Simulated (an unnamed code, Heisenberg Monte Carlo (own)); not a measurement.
# EuSe: checking a spin model with pencil and paper

Given the computed couplings of EuSe, work out by hand what they imply, and check the program's own numbers.

Program: the unnamed code. Level of theory: PBEsol with U = 6 eV on Eu f; plane-wave spin-polarised DFT, collinear, default PAW files, exchange couplings from one run's states. Results are calculated unless marked as measured.

In doubt: couplings from runs with rigid moments are approximate, which bears on exchange couplings and what follows from them.

### Step 1. Set-up

The structure is cubic, space group Fm-3m (No. 225). The conventional cell has a = 6.191 Å, b = 6.191 Å, c = 6.191 Å, α = 90.00°, β = 90.00°, γ = 90.00°. Nearest to Eu lie 6 Se at 3.10 Å. Nearest to Se lie 6 Eu at 3.10 Å. Farther neighbours and most contacts between anions are not listed.

Coordinates:

```cif
data_structure
_symmetry_space_group_name_H-M 'Fm-3m'
_symmetry_Int_Tables_number 225
_cell_length_a 6.1910
_cell_length_b 6.1910
_cell_length_c 6.1910
_cell_angle_alpha 90.000
_cell_angle_beta 90.000
_cell_angle_gamma 90.000
_cell_volume 237.29
loop_
_atom_site_label
_atom_site_type_symbol
_atom_site_symmetry_multiplicity
_atom_site_Wyckoff_symbol
_atom_site_fract_x
_atom_site_fract_y
_atom_site_fract_z
_atom_site_occupancy
Eu1 Eu 4 a 0.00000 0.00000 0.00000 1
Se1 Se 4 b 0.50000 0.00000 0.00000 1
```

### Step 2. Given

File input.yaml:

```yaml
crystal:
  lattice:
    - [0.0, 3.0955, 3.0955]
    - [3.0955, 0.0, 3.0955]
    - [3.0955, 3.0955, 0.0]
  atoms:
    - { symbol: Eu, position: [0.0, 0.0, 0.0], spin: 6.9 }
    - { symbol: Se, position: [0.5, 0.5, 0.5] }
magnetization:
  spin_polarized: true
kpoints:
  mp_grid: { grid: [8, 8, 8] }
  band_path:
    path:
      - [0.0, 0.0, 0.0]
      - [0.5, 0.0, 0.5]
      - [0.625, 0.25, 0.625]
      - [0.375, 0.375, 0.75]
      - [0.0, 0.0, 0.0]
      - [0.5, 0.5, 0.5]
      - [0.5, 0.25, 0.75]
    npoints: 11
hamiltonian:
  xc: pbesol
  hubbard:
    sites: [{ species: Eu, l: f, u_eff: 6.0 }]
    projectors: ortho-atomic
scf:
  occupations: { method: fermi_dirac, width: 0.05 }
  lower_state_search: "off"
output:
  write_bands: true
  eigenstates:
    nscf_kmesh: { grid: [10, 10, 10] }
    top_band: c51
    exchange_couplings: { magnetic: [{ species: Eu }] }
checkpoint:
  read: ground.run
```

Started as:

```sh
> dft run input.yaml --threads 4 --pin off --max-ram 8192MiB --backend cpu --events-out ev --progress --plain --runs-dir out
```

Numbers of over 12 decimals in the logs are rounded to 6 here.

The program printed:

```text
[...]
k-point 0 ↑: bands = [... 13 lower, 7.9736, 8.1273, 8.1273, 8.1273, 9.2081, 9.2081, 9.2081, 10.9396, ... 3 higher]
  k-point 1 ↑: bands = [... 13 lower, 7.9831, 8.1086, 8.1086, 8.1281, 8.7003, 8.9105, 8.9105, 11.4488, ... 3 higher]
  k-point 2 ↑: bands = [... 13 lower, 8.0037, 8.0676, 8.0676, 8.1297, 8.2920, 8.4471, 8.4471, 11.7874, ... 3 higher]
  k-point 28 ↓: bands = [... 13 lower, 12.8352, 12.8352, 14.3989, 15.0879, 16.1119, 18.1468, 18.1468, 18.3084, ... 3 higher]
Occupation matrices written to <dir>
[key lines of the parts left out:]
SCF converged after 2 iterations
Magnetization: 7.0000 μB (20.0000 up, 13.0000 down)
Free energy (F): -14092.435786 eV
Fermi energy:    9.522606 eV
```

Run time: 62 s. Hardware: 4 threads of Intel Xeon Platinum 8488C (Sapphire Rapids), shared host; peak memory 3.1 GiB; 3.7 min of CPU time.

This run about the ferromagnetic state, at constrained moments, gave the couplings below. The convention is E = −Σ J_ij e_i·e_j over ordered pairs of unit vectors, so every pair counts twice and J > 0 favours parallel moments. The Eu atoms that carry the moments see the same couplings, so one of them stands for all; s is +1 for neighbours whose moment is parallel in this state and −1 for opposed ones.

```tsv
distance (Å)	neighbours z	s	J (meV)
4.38	12	+1	0.326
6.19	6	+1	-0.179
```

Shells beyond 6.19 Å are left out: from this cut on the running sum stays, over the next shells, within 2.5 % of the sum out to 10.7 Å, so closeness to the program's value is partly built in; the exercise shows the formula.

### Step 3. Mean-field temperature

In mean field each spin sees h = 2 J₀ m along its own direction, with J₀ = Σ z s J (the 2 comes from counting each pair twice). For classical unit spins m = coth x − 1/x with x = h/k_BT, which is x/3 for small x, so order sets in at k_BT = 2 J₀/3.

| distance (Å) | z × s × J | term (meV) | running J₀ (meV) | 2 J₀/3k_B (K) |
| --- | --- | --- | --- | --- |
| 4.38 | 12 × (+1) × (0.326) | 3.91 | 3.91 | 30.3 |
| 6.19 | 6 × (+1) × (-0.179) | -1.07 | 2.84 | 22.0 |

With k_B = 0.08617 meV/K: T = 2 × 2.838 / (3 × 0.08617) = 22.0 K. The program, summing all shells, gives 22.3 K.

### Step 4. A magnon energy

A small precession e_i ∝ exp(iq·R_i) about the ferromagnet obeys ħω(q) = (2g/μ)[J(0) − J(q)], without damping, with g = 2, μ = 6.997 the moment in Bohr magnetons that a rotation carries, and J(q) = Σ J cos(q·R). At the point X, q = (0.500, 0.000, 0.500) in fractions of the reciprocal vectors:

| distance (Å) | z | Σ cos(q·R) | (z − Σ cos) × J (meV) |
| --- | --- | --- | --- |
| 4.38 | 12 | -4.00 | 5.22 |
| 6.19 | 6 | 6.00 | 0 |

The sum is 5.22 meV, so ħω = 4 × 5.216 / 6.997 = 2.98 meV. The program's branch has 2.99 meV there.

### Step 5. Long waves

For small q, 1 − cos(q·R) ≈ (q·R)²/2, and the mean over directions gives q²R²/6. So ħω = D q² with D = (4/μ) Σ z J R²/6 = 3.22 meV Å² from the listed shells; the program's fit gives 3.32 meV Å². The two agree.

### Step 6. A check against total energies

The energy of a collinear order is −Σ z s J a spin, with the signs s of that order. Summed by program over every pair out to 10.7 Å, against the free energies of self-consistent runs at a smearing of 0.05 eV (meV a magnetic atom, above «ferro +»; q in fractions of the reciprocal vectors of the smallest cell):

| typed order | from the couplings | self-consistent | largest moment (μB) |
| --- | --- | --- | --- |
| antiferro q=(0,0,1/2) +− | 1.77 | 1.30 | 6.90 |
| antiferro q=(0,1/2,1/2) +− | 5.22 | 5.03 | 6.90 |

### Step 7. Outcome

```
J₀ from the table                               : 2.84 meV
mean-field temperature by hand                  : 22.0 K
mean-field temperature of the program           : 22.3 K
magnon at X, by hand and by the program         : 2.98 and 2.99 meV
spin-wave stiffness, by hand and by the program : 3.22 and 3.32 meV Å²
```

The table gives J₀ = 2.84 meV and a mean-field temperature of 22.0 K, 1.4 % from the program's value. Summed by distance, the neighbours at 4.38 Å support the order most, with 3.91 meV. The negative terms, 1 of 2, work against the order and lower J₀ by 1.07 meV together. The couplings miss the energies of the other orders by up to 36 %; leaving out the last 1 Å of pairs moves the sums by up to 0.0102 meV. Fluctuations lower the estimate: 13.6 K by Tyablikov, 15.1 K by Monte Carlo (own code), smoothed heat-capacity peak and 16.6 K by its susceptibility peak, against 22.3 K in mean field.

What this leaves open: In sibling runs with other settings (the kind of rotation, the Hubbard U, the functional and Hund's J; 1 of 6 at rigid moments) the mean-field temperature, where this order stays the lowest by its couplings, runs from 17.6 to 142 K; it is not, or not firmly, in 1 (U = 8.4 eV on Eu f). This exercise is set only for crystals whose listed pairs give the program's mean-field value within 4 %, so that agreement is no test of the method. Temperatures are for classical spins of fixed length. Couplings of f moments are uncertain: rigid ones can be several times the constrained ones, and both can miss. Leaving out the upper third of the empty bands moves the rigid couplings of this run by 22 % of the largest, so the sums are far from converged. The cell is a database entry; whether it is the phase that this substance takes at low temperature was not checked, so the results belong to this structure alone. The program's own search for lower states was off in the run that this rests on. The 4f shell is half filled, so it carries no orbital moment to first order.

[Logs and program files are shortened in this print: banners, set-up blocks, solver, clock and traceback lines can be left out without a mark of their own.]

[Logs are printed without paths, hosts, clocks, repeated set-up lines and the standing remarks that a program may print on its own settings, such as how far it seeks lower states.]

[Hosts, paths, dates, database ids (printed as entryN), source tags and the programs' standing remarks are cut or masked in the printed files.]

[Where a cell is said to come from a database of computed structures, the database is the Materials Project.]
